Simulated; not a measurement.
# BiOCl (P4/nmm): the dielectric response by several routes

Aim: the electronic dielectric constant of BiOCl (P4/nmm) by perturbation theory and the RPA step of G0W0.

Main program and level: unnamed code; linear response on PBE, plane waves, PAW.

### Step 1. The structure

The structure is tetragonal, space group P4/nmm (No. 129). The conventional cell has a = 3.886 Å, b = 3.886 Å, c = 7.349 Å, α = 90.00°, β = 90.00°, γ = 90.00°. Bi has 4 O at 2.31 Å and 4 Cl at 3.06 Å nearest. Cl has 4 Bi at 3.06 Å nearest. Nearest to O lie 4 Bi at 2.31 Å. Farther neighbours and most contacts between anions are not listed.

The cell and positions come from the Crystallography Open Database and are kept as given unless a step says otherwise. Spin-orbit coupling is left out unless a step names it. The default PAW set here is soft_2. Its files were made with PBE.

### Step 2. Response to a homogeneous field

The response to a uniform field gives ε∞, a yardstick for the screening that GW builds on its mesh.

This step: dielectric response by perturbation theory, PBE, plane waves, PAW.

input.yaml reads:

```yaml
crystal:
  lattice:
    - [3.88551, 0.0, 0.0]
    - [0.0, 3.88551, 0.0]
    - [0.0, 0.0, 7.3489]
  atoms:
    - { symbol: Bi, position: [0.5, 0.0, 0.32904] }
    - { symbol: Bi, position: [0.0, 0.5, 0.67096] }
    - { symbol: Cl, position: [0.0, 0.5, 0.1472] }
    - { symbol: Cl, position: [0.5, 0.0, 0.8528] }
    - { symbol: O, position: [0.0, 0.0, 0.5] }
    - { symbol: O, position: [0.5, 0.5, 0.5] }
kpoints:
  mp_grid: { grid: [6, 6, 4] }
hamiltonian:
  xc: pbe
scf:
  occupations: { method: fixed }
dielectric: {}
```

The run is started by

```sh
$ dft run input.yaml --threads 3 --pin off --max-ram 64512MiB --backend cuda --events-out ev --progress --plain --runs-dir out --devices 1 --max-vram 24GiB  # rebuilt from the run's record
```

Numbers of over 12 decimals in the logs are rounded to 6 here.

Log:

```text
GPUs: using 1 of 1 available (devices: 1).
Engine: dft, x86_64-unknown-linux-gnu
Pseudopotentials: kind: paw
Pseudopotential: Bi, paw, valence charge 15, recommended cutoff 420 eV (normal), Bi.paw
Pseudopotential: Cl, paw, valence charge 7, recommended cutoff 420 eV (normal), Cl.paw
Pseudopotential: O, paw, valence charge 6, recommended cutoff 420 eV (normal), O.paw
Functional definition: PBE
  parameter kappa = 0.804
  parameter beta = 0.066725
  exchange = pbe_x(kappa = kappa, mu = beta*pi^2/3)
  correlation = pbe_c(beta = beta)
device memory: the entry about to start is reckoned to put 2.5 GiB on a device that reports 65.9 GiB free (of which the cap on the GPU budget leaves the run 24.0 GiB)
GPU FFT provider: cuFFT
GPU libraries: cuBLAS 13.8.1, cuFFT 12.4.0, cuSOLVER 12.3.2
Crystal: 6 atoms, lattice volume = 110.948 Å³
Basis set: ecut = 420 eV, 2177 PW (Γ), exchange–correlation on 60×60×100 points (8 copies of the dense FFT grid, shifted against one another)
Bands: 34, of which v1, the nominal top of the filled ones, is band 28 counted from 1 (27 counted from 0)
Symmetry: 16 space group operations
k-points: 56 of 144 (irreducible under 2 space group operations, time reversal used)
Non-local potential: Bi, projectors of the file, l = 0: 2, l = 1: 2, l = 2: 2, l = 3: 2
Non-local potential: Cl, projectors of the file, l = 0: 2, l = 1: 2, l = 2: 2
Non-local potential: O, projectors of the file, l = 0: 2, l = 1: 2, l = 2: 1
PAW form: soft (Blöchl's): semilocal exchange-correlation on the pseudo side does not see the compensation charge
PAW one-centre angular grid: Bi, 590 points (default); XC on 64 Gauss nodes
PAW one-centre angular grid: Cl, 110 points (default); XC on 64 Gauss nodes
PAW one-centre angular grid: O, 110 points (default); XC on 64 Gauss nodes
Initial density: superposition of atomic densities (neutral atoms: chi_scale 0, normalization atom), corrected by the library's trained network
Initial wavefunctions: pseudopotential atomic-orbital guess
GPU buffer pool allocated for 45000 grid points (all kernels)
GPU transforms: local potential and band sums: pruned to the plane-wave sphere, on 25×25×50
Functional: x = pbe(κ = 0.804, μ = 0.219515), c = pbe(β = 0.066725)
SCF iter   1: F=—  HF=-28089.403322 eV  |F-HF|=—  |Δ(HF+E_count)|=         —  Δρ=1.40e-3  dr2=1.41e-3  ethr=1.77e-3  ⟨swp⟩=5.0  Hψ=6606  notcnv=0  defer=212
preconditioner: auto → Resta (q_TF=auto, 2.434 Å⁻¹)  ε∞=3.5  [insulator: Δε(μ)=2.677 eV  Ē_g=16.755 eV  n_scr=28 (ndim 8)  ℏωp=26.4 eV  f_vac=0.007  ε∞_Penn≈3.5]
SCF iter   2: F=—  HF=-28089.405645 eV  |F-HF|=—  |Δ(HF+E_count)|=   2.32e-3  Δρ=7.95e-4  dr2=3.35e-4  ethr=2.52e-6  ⟨swp⟩=2.9  Hψ=4668  notcnv=0  defer=224
SCF iter   3: F=—  HF=-28089.405939 eV  |F-HF|=—  |Δ(HF+E_count)|=   2.94e-4  Δρ=3.91e-4  dr2=1.06e-4  ethr=5.99e-7  ⟨swp⟩=2.0  Hψ=2852  notcnv=0  defer=224
SCF iter   4: F=—  HF=-28089.406125 eV  |F-HF|=—  |Δ(HF+E_count)|=   1.85e-4  Δρ=6.84e-5  dr2=4.75e-6  ethr=1.90e-7  ⟨swp⟩=2.0  Hψ=2712  notcnv=0  defer=198
SCF iter   5: F=—  HF=-28089.406071 eV  |F-HF|=—  |Δ(HF+E_count)|=   5.38e-5  Δρ=1.62e-5  dr2=2.46e-7  ethr=8.48e-9  ⟨swp⟩=2.8  Hψ=3252  notcnv=0  defer=112
SCF iter   6: F=—  HF=-28089.406071 eV  |F-HF|=—  |Δ(HF+E_count)|=   2.15e-7  Δρ=6.29e-6  dr2=2.72e-8  ethr=4.39e-10  ⟨swp⟩=2.5  Hψ=3088  notcnv=0  defer=112
SCF iter   7: F=—  HF=-28089.406071 eV  |F-HF|=—  |Δ(HF+E_count)|=   3.46e-8  Δρ=1.26e-6  dr2=1.71e-9  ethr=4.85e-11  ⟨swp⟩=2.0  Hψ=2737  notcnv=0  defer=112
SCF iter   8: F=-28089.406071 eV  HF=-28089.406071 eV  |F-HF|=1.38e-10  |Δ(HF+E_count)|=   1.75e-9  Δρ=3.20e-7  dr2=9.74e-11  ethr=1.00e-12  ⟨swp⟩=8.1  Hψ=8715  notcnv=0
SCF 1 converged in 8 iterations: F = -28089.406071 eV  dr2 = 9.74e-11
  greatest PAW one-centre occupation: 0.991 electrons in one spin orbital (limit 2), on the Bi atom at site 0 (counted from 0), in its partial waves of l = 2
the response reads at least the filled bands of the reference SCF and the lowest empty band at each k-point, and that SCF's band table does not vouch for those bands. The notice of the band table in this run's record says why
device memory: the entry about to start is reckoned to put 0.1 GiB (of the 0.2 GiB reckoned in all, the device holds 0.1 GiB already) on a device that reports 65.8 GiB free (of which the cap on the GPU budget leaves the run 23.9 GiB)
device memory: the entry about to start is reckoned to put 1.7 GiB (of the 1.9 GiB reckoned in all, the device holds 0.1 GiB already) on a device that reports 65.8 GiB free (of which the cap on the GPU budget leaves the run 23.9 GiB)
DFPT response loops at Γ: preconditioner auto → Resta (q_TF=auto, 2.434 Å⁻¹)  ε∞=4.7 (no band partly filled); β = 1.00, the filter's whole step (`scf.mixing.beta` (0.50) is not read by the response loops at its default; to damp them type it under 1.00, their step now; it binds the ground state too); Broyden in place of MSR1
── the response to a field inside a basis, on 6×6×4 k-points: an SCF that follows is theirs, and a resumed run solves both again ──
device memory: the entry about to start is reckoned to put 0.2 GiB on a device that reports 71.5 GiB free (of which the cap on the GPU budget leaves the run 23.9 GiB)
GPU FFT provider: cuFFT
GPU libraries: cuBLAS 13.8.1, cuFFT 12.4.0, cuSOLVER 12.3.2
Bands: 29, of which v1, the nominal top of the filled ones, is band 28 counted from 1 (27 counted from 0)
k-points: 12 of 144
Initial density: handed on by an earlier stage of this run
Initial wavefunctions: pseudopotential atomic-orbital guess (no wavefunctions were taken with the density)
GPU buffer pool allocated for 45000 grid points (all kernels)
GPU transforms: band sums: pruned to the plane-wave sphere, on 25×25×50
Eigensolver: Dense (12 Hₖ)
SCF iter   1: F=—  HF=-28089.348673 eV  |F-HF|=—  |Δ(HF+E_count)|=         —  Δρ=3.47e-4  dr2=3.41e-5  ethr=1.00e-1
preconditioner: auto → Resta (q_TF=auto, 2.434 Å⁻¹)  ε∞=3.9  [insulator: Δε(μ)=3.224 eV  Ē_g=15.469 eV  n_scr=28 (ndim 8)  ℏωp=26.4 eV  f_vac=0.008  ε∞_Penn≈3.9]
SCF iter   2: F=—  HF=-28089.348692 eV  |F-HF|=—  |Δ(HF+E_count)|=   1.93e-5  Δρ=1.63e-4  dr2=1.25e-5  ethr=6.09e-8
SCF iter   3: F=—  HF=-28089.348699 eV  |F-HF|=—  |Δ(HF+E_count)|=   6.67e-6  Δρ=8.97e-5  dr2=2.70e-6  ethr=2.23e-8
SCF iter   4: F=-28089.348701 eV  HF=-28089.348701 eV  |F-HF|=6.00e-8  |Δ(HF+E_count)|=   2.45e-6  Δρ=9.43e-6  dr2=6.06e-8  ethr=4.81e-9
SCF 1 converged in 4 iterations: F = -28089.348701 eV  dr2 = 6.06e-8
  greatest PAW one-centre occupation: 0.991 electrons in one spin orbital (limit 2), on the Bi atom at site 1 (counted from 0), in its partial waves of l = 2
device memory: the entry about to start is reckoned to put 0.1 GiB on a device that reports 73.0 GiB free (of which the cap on the GPU budget leaves the run 23.9 GiB)
device memory: the entry about to start is reckoned to put 1.6 GiB on a device that reports 71.9 GiB free (of which the cap on the GPU budget leaves the run 23.8 GiB)
DFPT response loops at Γ: preconditioner auto → Resta (q_TF=auto, 2.434 Å⁻¹)  ε∞=4.3 (no band partly filled); β = 1.00, the filter's whole step (`scf.mixing.beta` (0.50) is not read by the response loops at its default; to damp them type it under 1.00, their step now; it binds the ground state too); Broyden in place of MSR1
SCF converged after 8 iterations
Free energy (F): -28089.406071 eV
Harris-Foulkes:  -28089.406071 eV  (|F-HF|=1.38e-10)
Internal energy: -28089.406071 eV  (E = F + TS)
E sigma→0 (E₀):  -28089.406071 eV
Fermi energy:    7.894762 eV
--- Per-component energies (eV) ---
  E_band       = -195.379943
  E_kinetic    = 1276.468749
  E_local      = -4726.423897  (includes V_loc(G=0)·N_el)
  E_nonlocal   = 1282.346151
  E_hartree    = 1667.595547
  E_xc         = -667.860644
  E_vxc        = -724.924532  (∫ρ·V_xc dr)
  E_paw        = -22960.642994  (= ΣΔE_a)
  E_vpaw       = -638.041868  (= ΣTr[D̂ρ^β])
  E_aug_tail   = 0.004286  (compensation charges beyond the density's cutoff)
  E_ewald      = -3960.893269
  E_smearing   = -0.000000  (= −TS)
  E_closure    = 0.000000  (closes the sum)
  Σ components = -28089.406071   (vs F -28089.406071, Δ=0.00e0)
--- Band table (eV; the first three rows and the last of 56) ---
  k-point 0: bands = [... 24 lower, 6.8654, 6.8654, 6.9527, 7.1883, 11.0672, 11.7670, 13.3115, 13.3115, ... 2 higher]
  k-point 1: bands = [... 24 lower, 7.0014, 7.0014, 7.1942, 7.4112, 10.8104, 11.3919, 13.3203, 13.3203, ... 2 higher]
  k-point 2: bands = [... 24 lower, 7.1233, 7.1233, 7.5298, 7.5539, 10.5745, 10.9884, 13.3304, 13.3304, ... 2 higher]
  k-point 55: bands = [... 24 lower, 6.5158, 6.5158, 7.2817, 7.2817, 12.4539, 12.4539, 14.0454, 14.0454, ... 2 higher]
--- Dielectric response (ions clamped): 3 representative field directions + reference, inside a basis on a mesh of 144 k-points (Σ response iterations 15) ---
  ε∞ (high-frequency dielectric tensor):
        6.533860     0.000000     0.000000
        0.000000     6.533860     0.000000
        0.000000     0.000000     5.139558
  Born effective charges Z* (e; rows j = field, columns β = displacement):
    site 0:
         5.37744   -0.00000   -0.00000
        -0.00000    5.37744    0.00000
         0.00000   -0.00000    3.56423
    site 1:
         5.37744   -0.00000    0.00000
        -0.00000    5.37744   -0.00000
        -0.00000    0.00000    3.56423
    site 2:
        -2.08149    0.00000   -0.00000
         0.00000   -2.08149    0.00000
        -0.00000   -0.00000   -1.45567
    site 3:
        -2.08149    0.00000    0.00000
         0.00000   -2.08149    0.00000
         0.00000    0.00000   -1.45567
    site 4:
        -3.29596   -0.00000   -0.00000
         0.00000   -3.29596   -0.00000
         0.00000    0.00000   -2.10856
    site 5:
        -3.29596   -0.00000    0.00000
         0.00000   -3.29596    0.00000
        -0.00000    0.00000   -2.10856
  Z* charge neutrality: 7.059e-3 e pre-enforcement
  solved inside a basis spanned on kpoints, on 6×6×4 k-points, its susceptibility summed on 10×10×6: ε∞ is read to err by 2.1e-2, Z* by 2.5e-2 e (field_mesh: kpoints solves on kpoints); Z* is corrected for what the basis lacks
```

Elapsed: 24 s, on 1 × NVIDIA H100 80GB HBM3 (shared by 3 runs) with 3 threads of AMD EPYC 7R13 (Zen 3), shared host; peak memory 1.9 GiB.

The column dr2 measures how far the density is from self-consistency, as an energy; F and HF (Harris–Foulkes) agree once it is small.

This step gave:

```
stated error of ε∞ : 0.021
```

One over ε∞ averages 0.17, under the quarter of exact exchange in PBE0, which by this rule of thumb may open the gap too far.

High-frequency dielectric tensor:

```
6.53 0.00 0.00
0.00 6.53 0.00
0.00 0.00 5.14
```

Born effective charge (e), principal values of the symmetric part by kind of site:

| atom | atoms with these values | low | middle | high | mean |
| --- | --- | --- | --- | --- | --- |
| Bi1 | 2 | 3.56 | 5.38 | 5.38 | 4.77 |
| Cl3 | 2 | -2.08 | -2.08 | -1.46 | -1.87 |
| O5 | 2 | -3.30 | -3.30 | -2.11 | -2.90 |

In full for Cl3:

```
-2.08  0.00  0.00
 0.00 -2.08  0.00
 0.00  0.00 -1.46
```

### Step 3. RPA screening from the G0W0 run

Now the one-shot GW correction: screening in the RPA, then the self-energy of the levels asked for.

This step: G0W0 on PBE, plane waves, PAW.

Edit input.yaml of step 2 so:

```diff
@@ -13,3 +13,3 @@
 kpoints:
-  mp_grid: { grid: [6, 6, 4] }
+  mp_grid: { grid: [4, 4, 2] }
 hamiltonian:
@@ -18,2 +18,7 @@
   occupations: { method: fixed }
-dielectric: {}
+gw:
+  n_empty_bands: 712
+  ecut_chi: 200.0
+  qp_bands: [v2, c2]
+  qp_kpoints: band_edges
+  screening: { model: contour_deformation }
```

Log:

```text
GPUs: using 1 of 1 available (devices: 1).
[...]
GPU FFT provider: cuFFT
GPU libraries: cuBLAS 13.8.1, cuFFT 12.4.0, cuSOLVER 12.3.2
Crystal: 6 atoms, lattice volume = 110.948 Å³
Basis set: ecut = 420 eV, 2177 PW (Γ)
Bands: 34, of which v1, the nominal top of the filled ones, is band 28 counted from 1 (27 counted from 0)
Symmetry: 16 space group operations
[...]
k-points: 12 of 32
[...]
1    30     10.9879    -9.4308    -3.9924   -13.6020  0.8164    11.1671    11.1667  root
[...]
11    27      7.2835   -26.1965     4.4287   -21.2742  0.7253     6.7861     6.7899  root
    11    28      7.2835   -26.1965     4.4287   -21.2742  0.7253     6.7861     6.7899  root
    11    29     12.4544   -12.0627    -3.9015   -16.3041  0.7943    12.7954    12.7943  root
    11    30     12.4544   -12.0627    -3.9015   -16.3041  0.7943    12.7954    12.7943  root
[key lines of the parts left out:]
SCF converged after 6 iterations
Free energy (F): -28089.400458 eV
Fermi energy:    7.855748 eV
```

Run time: 17 s. Hardware: 1 × NVIDIA H100 80GB HBM3 (shared by 3 runs) with 3 threads; peak memory 2.4 GiB; 33 s of CPU time.

This step gave:

```yaml
bands_summed: 740
rpa_eps_infinity_on_this_mesh_eigenvalues: 4.965, 6.246, 6.246
plane_waves_in_the_screening_matrix: 741
g0w0_gap_on_the_mesh: 3.737 eV
k_of_the_valence_top: 0, 0.25, -0.5
k_of_the_conduction_bottom: 0, 0, -0.5
starting_gap_on_the_mesh: 2.718 eV
least_direct_g0w0_gap_on_the_computed_points: 3.898 eV
```

The gap on the mesh goes from 2.72 eV to 3.74 eV, a correction of +1.02 eV, though a band edge has moved to another state.

Mean over the mesh in bins of 0.25 1/Å. The static inverse dielectric function, diagonal by length of q+G:

length of q+G (Å⁻¹), static inverse dielectric function, diagonal and a bar from the least value:
```
     0.53      0.238 
     0.76      0.293 ##
     0.97      0.350 ####
     1.27      0.433 ########
     1.51      0.497 ##########
     1.77      0.558 #############
     2.02      0.617 ###############
     2.24      0.662 #################
     2.50      0.712 ###################
     2.75      0.755 #####################
     3.00      0.789 ######################
     3.26      0.820 #######################
     3.51      0.846 ########################
     3.75      0.867 #########################
     4.00      0.886 ##########################
     4.25      0.902 ###########################
     4.50      0.916 ###########################
     4.76      0.929 ############################
     5.00      0.938 ############################
     5.25      0.947 ############################
     5.50      0.955 #############################
     5.75      0.962 #############################
     6.01      0.968 #############################
     6.25      0.973 #############################
     6.50      0.977 ##############################
     6.75      0.981 ##############################
     7.00      0.984 ##############################
     7.19      0.987 ##############################
```

### Step 4. The values together

Times are wall times on 1 × NVIDIA H100 80GB HBM3 (shared by 3 runs) with 3 threads of AMD EPYC 7R13 (Zen 3), shared host, good to a factor of about two.

| method | mesh | ε∞, low | middle | high | mean | time |
| --- | --- | --- | --- | --- | --- | --- |
| perturbation theory (local fields and xc kernel) | 6×6×4 (response on 144 points) | 5.14 | 6.53 | 6.53 | 6.07 | 24 s |
| RPA with local fields, on the GW mesh | 4×4×2 | 4.97 | 6.25 | 6.25 | 5.82 | 17 s |

### Step 5. What came out

```
perturbation theory (local fields and xc kernel) : 5.14, 6.53, 6.53
RPA with local fields, on the GW mesh            : 4.97, 6.25, 6.25
```

In words: Mean Born effective charge: Bi1 4.77, Cl3 -1.87, O5 -2.90 e. The RPA values on the 4×4×2 mesh average 0.96 times those of perturbation theory (means 5.82 and 6.07, which can hide unlike anisotropies). Without the xc kernel RPA should lie a little lower, as the mean does. Ions are clamped, so the lattice part of the static constant is not in these numbers.

[Paths, hosts, dates, memory and timing lines, banners, echoed tables and standing remarks are left out of the program output.]

[Logs are printed without paths, hosts, clocks, repeated set-up lines and the standing remarks that a program may print on its own settings, such as how far it seeks lower states.]

[Runs of the session that timed out or met a known fault of the program may be left out.]

[Cells called generated may have been cut or substituted from an entry of the Crystallography Open Database or the Materials Project.]

[Hosts, paths, dates, database ids (printed as entryN), source tags and the programs' standing remarks are cut or masked in the printed files.]
